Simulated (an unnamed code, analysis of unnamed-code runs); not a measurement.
**V_O in Na2WO4 (Fd-3m), charge +1**

Wanted: the geometry of V_O at charge +1 in Na2WO4 (Fd-3m), and the states that it brings. We take a cell of 56 host atoms with 1 O taken out.

Calculated with the unnamed code; plane-wave PAW DFT, PBEsol; relaxation and single points of a defect supercell at fixed charge in a uniform background.

## 1. Set-up

The cell holds 55 atoms: 16 Na, 8 W and 31 O. Cell: a = 9.109 Å, b = 9.109 Å, c = 9.109 Å, α = 90.0°, β = 90.0°, γ = 90.0°. It derives from Na2WO4 (space group Fd-3m). Nearest the centre at fractional (0.387, 0.387, 0.387): W24 at 1.79 Å, Na1 at 2.39 Å, Na9 at 2.39 Å, Na5 at 2.39 Å, O42 at 2.92 Å, O52 at 2.92 Å, O47 at 2.92 Å, O25 at 3.23 Å. The cell carries charge +1.

The host's dielectric constants go in as inputs: 2.87 for the electrons alone, 6.09 with the ions, from a response run on this crystal (DFPT, PBEsol) at that run's own cell.

The cell's shortest repeat is 9.1 Å.

The total moment is held at 1 μB.

## 2. Geometry, PBEsol

Each atom starts 0.05 Å or so off its site in a random direction: a symmetric start keeps its symmetry, and would miss off-centre moves and Jahn–Teller distortions. Forces are taken at the zone centre alone. The cell holds 1 electron fewer than the neutral one, with a uniform background that keeps it neutral on the whole. The electron count is odd, so at least one spin is unpaired; this run locks the moment at 1 μB.

qp1_M1.relax_smeared/input.yaml

```yaml
crystal:
  lattice:
    - [9.1091061, 0.0, 0.0]
    - [0.0, 9.1091061, 0.0]
    - [0.0, 0.0, 9.1091061]
  atoms:
    - { symbol: Na, position: [0.125, 0.375, 0.375] }
    - { symbol: Na, position: [0.125, 0.875, 0.875] }
    - { symbol: Na, position: [0.625, 0.375, 0.875] }
    - { symbol: Na, position: [0.625, 0.875, 0.375] }
    - { symbol: Na, position: [0.375, 0.125, 0.375] }
    - { symbol: Na, position: [0.375, 0.625, 0.875] }
    - { symbol: Na, position: [0.875, 0.125, 0.875] }
    - { symbol: Na, position: [0.875, 0.625, 0.375] }
    - { symbol: Na, position: [0.375, 0.375, 0.125] }
    - { symbol: Na, position: [0.375, 0.875, 0.625] }
    - { symbol: Na, position: [0.875, 0.375, 0.625] }
    - { symbol: Na, position: [0.875, 0.875, 0.125] }
    - { symbol: Na, position: [0.125, 0.125, 0.125] }
    - { symbol: Na, position: [0.125, 0.625, 0.625] }
    - { symbol: Na, position: [0.625, 0.125, 0.625] }
    - { symbol: Na, position: [0.625, 0.625, 0.125] }
    - { symbol: W, position: [0.25, 0.25, 0.75] }
    - { symbol: W, position: [0.25, 0.75, 0.25] }
    - { symbol: W, position: [0.75, 0.25, 0.25] }
    - { symbol: W, position: [0.75, 0.75, 0.75] }
    - { symbol: W, position: [0.0, 0.0, 0.5] }
    - { symbol: W, position: [0.0, 0.5, 0.0] }
    - { symbol: W, position: [0.5, 0.0, 0.0] }
    - { symbol: W, position: [0.5, 0.5, 0.5] }
    - { symbol: O, position: [0.36328797, 0.13671203, 0.63671203] }
    - { symbol: O, position: [0.36328797, 0.63671203, 0.13671203] }
    - { symbol: O, position: [0.86328797, 0.13671203, 0.13671203] }
    - { symbol: O, position: [0.86328797, 0.63671203, 0.63671203] }
    - { symbol: O, position: [0.13671203, 0.36328797, 0.63671203] }
    - { symbol: O, position: [0.13671203, 0.86328797, 0.13671203] }
    - { symbol: O, position: [0.63671203, 0.36328797, 0.13671203] }
    - { symbol: O, position: [0.63671203, 0.86328797, 0.63671203] }
    - { symbol: O, position: [0.13671203, 0.13671203, 0.86328797] }
    - { symbol: O, position: [0.13671203, 0.63671203, 0.36328797] }
    - { symbol: O, position: [0.63671203, 0.13671203, 0.36328797] }
    - { symbol: O, position: [0.63671203, 0.63671203, 0.86328797] }
    - { symbol: O, position: [0.36328797, 0.36328797, 0.86328797] }
    - { symbol: O, position: [0.36328797, 0.86328797, 0.36328797] }
    - { symbol: O, position: [0.86328797, 0.36328797, 0.36328797] }
    - { symbol: O, position: [0.86328797, 0.86328797, 0.86328797] }
    - { symbol: O, position: [0.38671203, 0.11328797, 0.11328797] }
    - { symbol: O, position: [0.38671203, 0.61328797, 0.61328797] }
    - { symbol: O, position: [0.88671203, 0.11328797, 0.61328797] }
    - { symbol: O, position: [0.88671203, 0.61328797, 0.11328797] }
    - { symbol: O, position: [0.11328797, 0.38671203, 0.11328797] }
    - { symbol: O, position: [0.11328797, 0.88671203, 0.61328797] }
    - { symbol: O, position: [0.61328797, 0.38671203, 0.61328797] }
    - { symbol: O, position: [0.61328797, 0.88671203, 0.11328797] }
    - { symbol: O, position: [0.11328797, 0.11328797, 0.38671203] }
    - { symbol: O, position: [0.11328797, 0.61328797, 0.88671203] }
    - { symbol: O, position: [0.61328797, 0.11328797, 0.88671203] }
    - { symbol: O, position: [0.61328797, 0.61328797, 0.38671203] }
    - { symbol: O, position: [0.38671203, 0.38671203, 0.38671203] }
    - { symbol: O, position: [0.38671203, 0.88671203, 0.88671203] }
    - { symbol: O, position: [0.88671203, 0.38671203, 0.88671203] }
    - { symbol: O, position: [0.88671203, 0.88671203, 0.38671203] }
  supercell: [1, 1, 1]
  defects: [{ vacancy: 52 }]
total_charge: 1
basis:
  ecutwfc: 420
  xc_grid: 2
hamiltonian:
  xc: pbesol
kpoints:
  mp_grid: { grid: [1, 1, 1] }
magnetization:
  spin_polarized: true
  initial_magnetization: 1
  spin_locking: { lock_magnetization: hard }
scf:
  occupations: { method: fermi_dirac, width: 0.01 }
  max_iter: 60
output:
  forces: true
  charged_corrections: { epsilon: 2.87, static_epsilon: 6.09 }
relax:
  f_tol: 0.01
  max_steps: 80
  random_displacement: { amplitude: 0.05, seed: 7 }
checkpoint:
  write: "../qp1_M1.relax_smeared.run"
  compress: false
  write_wavefunctions: true
  write_every: 100000
```

Started as:

```console
dft run input.yaml --threads 4 --pin off --max-ram 7536MiB --backend cpu --events-out ev --progress --plain --runs-dir out
```

Numbers of over 12 decimals in the logs are rounded to 6 here.

Output:

```text
[... repeated set-up lines and file paths are left out, and long positions are rounded to six places ...]
Engine: dft, x86_64-unknown-linux-gnu
Pseudopotentials: kind: paw
Pseudopotential: Na, paw, valence charge 9, recommended cutoff 420 eV (normal), Na.paw
Pseudopotential: W, paw, valence charge 14, recommended cutoff 420 eV (normal), W.paw
Pseudopotential: O, paw, valence charge 6, recommended cutoff 420 eV (normal), O.paw
Functional definition: PBEsol
  exchange = pbesol_x
  correlation = pbesol_c
Crystal: 55 atoms, lattice volume = 755.835 Å³
Basis set: ecut = 420 eV, 14771 PW (Γ), exchange–correlation on 128×128×128 points (8 copies of the dense FFT grid, shifted against one another)
Bands: 276, of which v1, the nominal top of the filled ones, is band 221 counted from 1 (220 counted from 0)
Symmetry: 1 space group operations
k-points: 1
Non-local potential: Na, projectors of the file, l = 0: 3, l = 1: 2, l = 2: 1
Non-local potential: W, projectors of the file, l = 0: 3, l = 1: 2, l = 2: 2, l = 3: 1
Non-local potential: O, projectors of the file, l = 0: 2, l = 1: 2, l = 2: 1
PAW form: soft (Blöchl's): semilocal exchange-correlation on the pseudo side does not see the compensation charge
PAW frozen core: Na, regenerated for the run's functional, and the local potential with it (the file was generated under x = pbe(κ = 0.804, μ = 0.219515), c = pbe(β = 0.066725))
PAW frozen core: W, regenerated for the run's functional, and the local potential with it (the file was generated under x = pbe(κ = 0.804, μ = 0.219515), c = pbe(β = 0.066725))
PAW frozen core: O, regenerated for the run's functional, and the local potential with it (the file was generated under x = pbe(κ = 0.804, μ = 0.219515), c = pbe(β = 0.066725))
PAW one-centre angular grid: Na, 110 points (default); XC on 64 Gauss nodes
PAW one-centre angular grid: W, 590 points (default); XC on 64 Gauss nodes
PAW one-centre angular grid: O, 110 points (default); XC on 64 Gauss nodes
Initial density: superposition of atomic densities (chi_scale 0.1, normalization cell, long waves kept (reshape's long-wave potential 0.29 eV rms))
Starting moments: Σ|m| = 1 μB on 55 of 55 sites
Initial wavefunctions: pseudopotential atomic-orbital guess
Functional: x = pbesol(κ = 0.804, μ = 0.123457), c = pbesol(β = 0.046)
SCF iter   1: F=—  HF=-123062.420809 eV  |F-HF|=—  |Δ(HF+E_count)|=         —  Δρ=4.59e-2 (↑4.57e-2 ↓4.59e-2)  dr2=9.83e1  dr2_m=4.14e-2  M=1.000 μB ∫|m|=1.015 μB  β_m=0.30  ethr=3.10e-3  ⟨swp⟩=6.0  Hψ=1918  notcnv=0
preconditioner: auto → Resta (q_TF=auto, 2.494 Å⁻¹)  ε∞=4.4  [insulator: Δε(μ)=0.191 eV  Ē_g=11.642 eV  σ=0.010 eV  W_gap=1.00  n_scr=202 (ndim 8)  ℏωp=21.3 eV  f_vac=0.000  D(μ)=0.02/eV (n_scr^D=0)  ε∞_Penn≈4.4]
spin=Collinear: Resta preconditioning applied to the charge; magnetization (m = ρ↑ − ρ↓) channel mixes plain (no charge-response kernel on spin).
SCF iter   2: F=—  HF=-123073.735478 eV  |F-HF|=—  |Δ(HF+E_count)|=    1.13e1  Δρ=3.06e-2 (↑3.02e-2 ↓3.06e-2)  dr2=4.70e1  dr2_m=4.04e-2  M=1.000 μB ∫|m|=1.027 μB  β_m=0.59  ethr=3.10e-3  ⟨swp⟩=3.0  Hψ=992  notcnv=0  defer=102
SCF iter   3: F=—  HF=-123095.125450 eV  |F-HF|=—  |Δ(HF+E_count)|=    2.14e1  Δρ=8.32e-3 (↑8.32e-3 ↓8.13e-3)  dr2=3.66e0  dr2_m=1.54e-2  M=1.000 μB ∫|m|=1.039 μB  β_m=0.73  ethr=3.10e-3  ⟨swp⟩=4.0  Hψ=997  notcnv=0  defer=102
SCF iter   4: F=—  HF=-123094.105400 eV  |F-HF|=—  |Δ(HF+E_count)|=    1.02e0  Δρ=2.88e-3 (↑2.88e-3 ↓2.67e-3)  dr2=3.30e-1  dr2_m=1.62e-3  M=1.000 μB ∫|m|=1.044 μB  β_m=0.79  ethr=8.30e-4  ⟨swp⟩=3.5  Hψ=810  notcnv=0  defer=102
SCF iter   5: F=—  HF=-123094.318375 eV  |F-HF|=—  |Δ(HF+E_count)|=   2.13e-1  Δρ=1.37e-3 (↑1.37e-3 ↓1.30e-3)  dr2=6.13e-2  dr2_m=4.82e-4  M=1.000 μB ∫|m|=1.052 μB  β_m=0.89  ethr=7.49e-5  ⟨swp⟩=3.0  Hψ=961  notcnv=0  defer=102
SCF iter   6: F=—  HF=-123094.316080 eV  |F-HF|=—  |Δ(HF+E_count)|=         —  Δρ=6.97e-4 (↑5.70e-4 ↓6.97e-4)  dr2=1.09e-2  dr2_m=1.66e-4  M=1.000 μB ∫|m|=1.073 μB  β_m=0.89  ethr=1.39e-5  ⟨swp⟩=3.0  Hψ=890  notcnv=0  defer=102
SCF iter   7: F=—  HF=-123094.325509 eV  |F-HF|=—  |Δ(HF+E_count)|=   9.43e-3  Δρ=2.45e-4 (↑2.45e-4 ↓2.14e-4)  dr2=1.16e-3  dr2_m=2.51e-5  M=1.000 μB ∫|m|=1.076 μB  β_m=0.83  ethr=2.47e-6  ⟨swp⟩=3.5  Hψ=888  notcnv=0  defer=102
SCF iter   8: F=—  HF=-123094.325769 eV  |F-HF|=—  |Δ(HF+E_count)|=   2.61e-4  Δρ=6.51e-5 (↑6.07e-5 ↓6.51e-5)  dr2=1.42e-4  dr2_m=5.57e-6  M=1.000 μB ∫|m|=1.077 μB  β_m=0.91  ethr=2.62e-7  ⟨swp⟩=2.0  Hψ=809  notcnv=0  defer=102
SCF iter   9: F=—  HF=-123094.325829 eV  |F-HF|=—  |Δ(HF+E_count)|=   5.98e-5  Δρ=2.69e-5 (↑2.50e-5 ↓2.69e-5)  dr2=2.46e-5  dr2_m=1.94e-7  M=1.000 μB ∫|m|=1.077 μB  β_m=0.89  ethr=3.23e-8  ⟨swp⟩=2.0  Hψ=928  notcnv=0  defer=102
SCF iter  10: F=—  HF=-123094.325833 eV  |F-HF|=—  |Δ(HF+E_count)|=   3.54e-6  Δρ=9.18e-6 (↑9.11e-6 ↓9.18e-6)  dr2=4.28e-6  dr2_m=7.50e-9  M=1.000 μB ∫|m|=1.077 μB  β_m=0.95  ethr=5.58e-9  ⟨swp⟩=2.0  Hψ=897  notcnv=0  defer=102
SCF iter  11: F=—  HF=-123094.325834 eV  |F-HF|=—  |Δ(HF+E_count)|=   6.84e-7  Δρ=4.43e-6 (↑4.43e-6 ↓4.10e-6)  dr2=7.78e-7  dr2_m=1.19e-9  M=1.000 μB ∫|m|=1.077 μB  β_m=0.95  ethr=9.72e-10  ⟨swp⟩=2.0  Hψ=897  notcnv=0  defer=102
SCF iter  12: F=-123094.325834 eV  HF=-123094.325834 eV  |F-HF|=8.82e-9  |Δ(HF+E_count)|=   2.00e-7  Δρ=1.18e-6 (↑1.15e-6 ↓1.18e-6)  dr2=5.29e-8  dr2_m=3.57e-10  M=1.000 μB ∫|m|=1.077 μB  ethr=1.76e-10  ⟨swp⟩=1.0  Hψ=1499  notcnv=0
SCF 1 converged in 12 iterations: F = -123094.325834 eV  dr2 = 5.29e-8
  greatest PAW one-centre occupation: 1.000 electrons in one spin orbital (limit 2), on the W atom at site 23 (counted from 0), in its partial waves of l = 0
relax step   1: F+E_penalty+E_count = -123094.32583374 eV  Δ(F+E_penalty+E_count) = +0.000e0 eV  max|allowed force component| = 4.320e0 eV/Å  Δτ_max = 0.0000 Å  (12 SCF iters, dr2 threshold 2.50e-6 eV, accepted)
[... the SCF cycles and remarks between the steps are left out from here to the last step ...]
relax step   2: F+E_penalty+E_count = -123095.98222458 eV  Δ(F+E_penalty+E_count) = -1.656e0 eV  max|allowed force component| = 5.282e-1 eV/Å  Δτ_max = 0.1947 Å  (8 SCF iters, dr2 threshold 1.00e-4 eV, accepted)
relax step   3: F+E_penalty+E_count = -123096.14120067 eV  Δ(F+E_penalty+E_count) = -1.590e-1 eV  max|allowed force component| = 2.101e-1 eV/Å  Δτ_max = 0.0953 Å  (7 SCF iters, dr2 threshold 1.74e-5 eV, accepted)
relax step   4: F+E_penalty+E_count = -123096.17929594 eV  Δ(F+E_penalty+E_count) = -3.810e-2 eV  max|allowed force component| = 7.653e-2 eV/Å  Δτ_max = 0.0476 Å  (7 SCF iters, dr2 threshold 2.76e-6 eV, accepted)
relax step   5: F+E_penalty+E_count = -123096.18440315 eV  Δ(F+E_penalty+E_count) = -5.107e-3 eV  max|allowed force component| = 5.616e-3 eV/Å  Δτ_max = 0.0242 Å  (7 SCF iters, dr2 threshold 7.77e-7 eV, accepted)
iter 1 solved again at ethr=7.72e-12 eV; its pass at ethr=3.10e-3 eV (dr2=3.40e-8 eV) is discarded
SCF iter   1: F=—  HF=-123096.184403 eV  |F-HF|=—  |Δ(HF+E_count)|=         —  Δρ=1.06e-6 (↑1.05e-6 ↓1.06e-6)  dr2=3.37e-8  dr2_m=5.18e-11  M=1.000 μB ∫|m|=1.121 μB  β_m=0.65  ethr=7.72e-12  ⟨swp⟩=1.0  Hψ=1502  notcnv=0  defer=98
SCF iter   2: F=-123096.184403 eV  HF=-123096.184403 eV  |F-HF|=2.91e-11  |Δ(HF+E_count)|=   1.00e-8  Δρ=5.55e-7 (↑5.55e-7 ↓5.12e-7)  dr2=1.20e-8  dr2_m=1.36e-11  M=1.000 μB ∫|m|=1.121 μB  ethr=7.64e-12  ⟨swp⟩=1.0  Hψ=1361  notcnv=0
SCF 6 converged in 2 iterations: F = -123096.184403 eV  dr2 = 1.20e-8
relax step   6: F+E_penalty+E_count = -123096.18440318 eV  Δ(F+E_penalty+E_count) = -2.602e-8 eV  max|allowed force component| = 5.620e-3 eV/Å  Δτ_max = 0.0000 Å  (2 SCF iters, accepted)
NSCF: frozen V_eff on 1 k-points
the band table was solved once a step of the walk had ended and its energy, with any forces and stress, was formed, with the checks that follow a solve (2055 applications of the Hamiltonian). They found nothing against the state; [...]
SCF converged after 2 iterations
Magnetization: 1.0000 μB (221.0000 up, 220.0000 down)
Absolute magnetization: 1.1224 μB (∫|ρ↑−ρ↓|, with the PAW one-centre terms)
Spin contamination: 0.0044 ħ² per cell (⟨S²⟩ above its minimum at these occupations)
Per-site moments (μB) at R_I (Å): [(0.000491936, 0.942024), (-1.3264386395415166e-5, 0.978125), (8.643896452960826e-5, 0.973157), [... 52 left out ...]
Free energy (F): -123096.184403 eV
Harris-Foulkes:  -123096.184403 eV  (|F-HF|=2.91e-11)
Internal energy: -123096.184403 eV  (E = F + TS)
E sigma→0 (E₀):  -123096.184403 eV
Fermi energy:    6.019575 (↑ 6.687064, ↓ 5.522583) eV
--- Per-component energies (eV) ---
  E_band       = -5829.223158
  E_kinetic    = 10907.515975
  E_local      = -40471.118177  (includes V_loc(G=0)·N_el)
  E_nonlocal   = 3372.510141
  E_hartree    = 14330.085172
  E_xc         = -4968.619631
  E_vxc        = -5564.756291  (∫ρ·V_xc dr)
  E_paw        = -76258.008093  (= ΣΔE_a)
  E_vpaw       = -2733.620682  (= ΣTr[D̂ρ^β])
  E_aug_tail   = 0.076277  (compensation charges beyond the density's cutoff)
  E_ewald      = -30012.369430
  E_core_change = 3.743363  (= ΣΔE_core)
  E_smearing   = -0.000000  (= −TS)
  E_closure    = -0.000000  (closes the sum)
  E_deformation_potential = 14.106564  (in the stress; not in F)
  Σ components = -123096.184403   (vs F -123096.184403, Δ=0.00e0)
--- Forces (eV/Å), atoms counted from 1 ---
  atom   1  Na    -0.00090437     0.00065233    -0.00007847
  atom   2  Na    -0.00047097    -0.00199460    -0.00081382
  [... 2 atoms left out ...]
  atom   5  Na     0.00062142    -0.00062679     0.00097374
  [... 3 atoms left out ...]
  atom   9  Na    -0.00014271     0.00023927    -0.00037709
  [... 14 atoms left out ...]
  atom  24  W      0.00209445     0.00286644     0.00031045
  atom  25  O     -0.00183603     0.00068603    -0.00095089
  atom  26  O     -0.00190837    -0.00191149     0.00019703
  [... 7 atoms left out ...]
  atom  34  O      0.00039306    -0.00033489    -0.00190969
  [... 7 atoms left out ...]
  atom  42  O      0.00206253     0.00283070     0.00339345
  [... 4 atoms left out ...]
  atom  47  O      0.00293785     0.00276033     0.00372355
  [... 4 atoms left out ...]
  atom  52  O      0.00335628     0.00351376     0.00208737
  [... 3 atoms left out ...]
  max |Σ_I F_I| component: 9.84e-5 eV/Å
--- Charged-cell corrections in eV (Makov–Payne, q = +1.000 e, ε = 6.090) ---
  F (periodic)     = -123096.184403  (uncorrected; the corrections below are reported, never added to it)
  E_corr1          = +0.368242  (monopole, q²α_M/2εL)
  F Makov-Payne    = -123095.816161  (F + E_corr1; no measured alignment; for a localised charge, not one spread in a band: unchecked)
  no potential alignment in this run, which stands beside a crystal: run the host's input off dft write-host-input, and read the two finished runs by dft place-levels (neither reads a slab, a wire or a sheet, whose cell leaves a vacuum)
--- Band table (eV) ---
  k-point 0 ↑: bands = ["-69.1630", "-68.5380", "-68.5378", "-68.5377", [... 268 left out ...] "14.1916", "14.3019", "14.3618", "14.3620"]
  k-point 0 ↓: bands = ["-68.9381", "-68.5381", "-68.5380", "-68.5379", [... 268 left out ...] "14.2100", "14.3244", "14.3753", "14.3755"]
--- Relaxed structure (6 steps of the walk, 6 accepted, 0 SCFs on fresh bases) ---
  F+E_penalty+E_count = -123096.18440318 eV   max|allowed force component| = 5.620e-3 eV/Å
  atoms:
    - { symbol: Na, position: [0.102276, 0.368362, 0.368841] }
    - { symbol: Na, position: [0.125259, 0.873939, 0.874325] }
    [... 2 atoms left out ...]
    - { symbol: Na, position: [0.369446, 0.101167, 0.368730] }
    [... 3 atoms left out ...]
    - { symbol: Na, position: [0.369553, 0.368377, 0.101562] }
    [... 14 atoms left out ...]
    - { symbol: W, position: [0.515666, 0.514481, 0.515031] }
    - { symbol: O, position: [0.367331, 0.141106, 0.624509] }
    - { symbol: O, position: [0.367411, 0.624145, 0.141615] }
    [... 7 atoms left out ...]
    - { symbol: O, position: [0.142313, 0.624095, 0.366733] }
    [... 7 atoms left out ...]
    - { symbol: O, position: [0.390951, 0.618340, 0.618859] }
    [... 4 atoms left out ...]
    - { symbol: O, position: [0.619526, 0.389726, 0.618816] }
    [... 4 atoms left out ...]
    - { symbol: O, position: [0.619464, 0.618285, 0.390248] }
    [... 3 atoms left out ...]
```

Elapsed: 19 s, on 4 threads of AMD EPYC 9R45, shared host; peak memory 1.5 GiB.

Step by step:

```
step  energy less that of the first step (eV)  largest force component (eV/Å)
   1                                   0.0000                          4.3200
   2                                  -1.6564                          0.5282
   3                                  -1.8154                          0.2101
   4                                  -1.8535                          0.0765
   5                                  -1.8586                          0.0056
   6                                  -1.8586                          0.0056
```

The atoms that moved most (Å, from the sites as typed, ahead of the random displacement, the mean shift of all atoms taken out):

```
atom      dx      dy      dz  length
 W24   0.138   0.138   0.139   0.240
 Na5  -0.055  -0.211  -0.055   0.225
 Na9  -0.054  -0.054  -0.212   0.225
 Na1  -0.211  -0.055  -0.054   0.225
 O34   0.047  -0.109   0.033   0.123
 O25   0.032   0.046  -0.109   0.123
 O35  -0.109   0.046   0.032   0.123
 O26   0.033  -0.109   0.047   0.123
```

The largest force component ends at 0.0056 eV/Å, within the tolerance of 0.01 eV/Å. The energy fell by 1.86 eV, counted from the randomly displaced start.

The atoms nearest to the centre after the run:

| atom | distance (Å) |
| --- | --- |
| W24 | 2.025 |
| Na1 | 2.601 |
| Na9 | 2.608 |
| Na5 | 2.611 |
| O42 | 2.987 |
| O52 | 2.991 |
| O47 | 2.995 |
| O34 | 3.109 |
| O29 | 3.113 |
| O26 | 3.113 |
| O25 | 3.119 |
| O31 | 3.122 |
| O35 | 3.124 |

[end of part 1 of 2]

[Logs are printed without paths, hosts, clocks, repeated set-up lines and the standing remarks that a program may print on its own settings, such as how far it seeks lower states.]

[Hosts, paths, dates, database ids (printed as entryN), source tags and the programs' standing remarks are cut or masked in the printed files.]

[A defect's name tells the site on which it was built; relaxed atoms can leave that site.]

[For some hosts the program warned that the k-mesh of the response run may be too coarse for force constants and the static dielectric constant; such warnings are not shown here.]
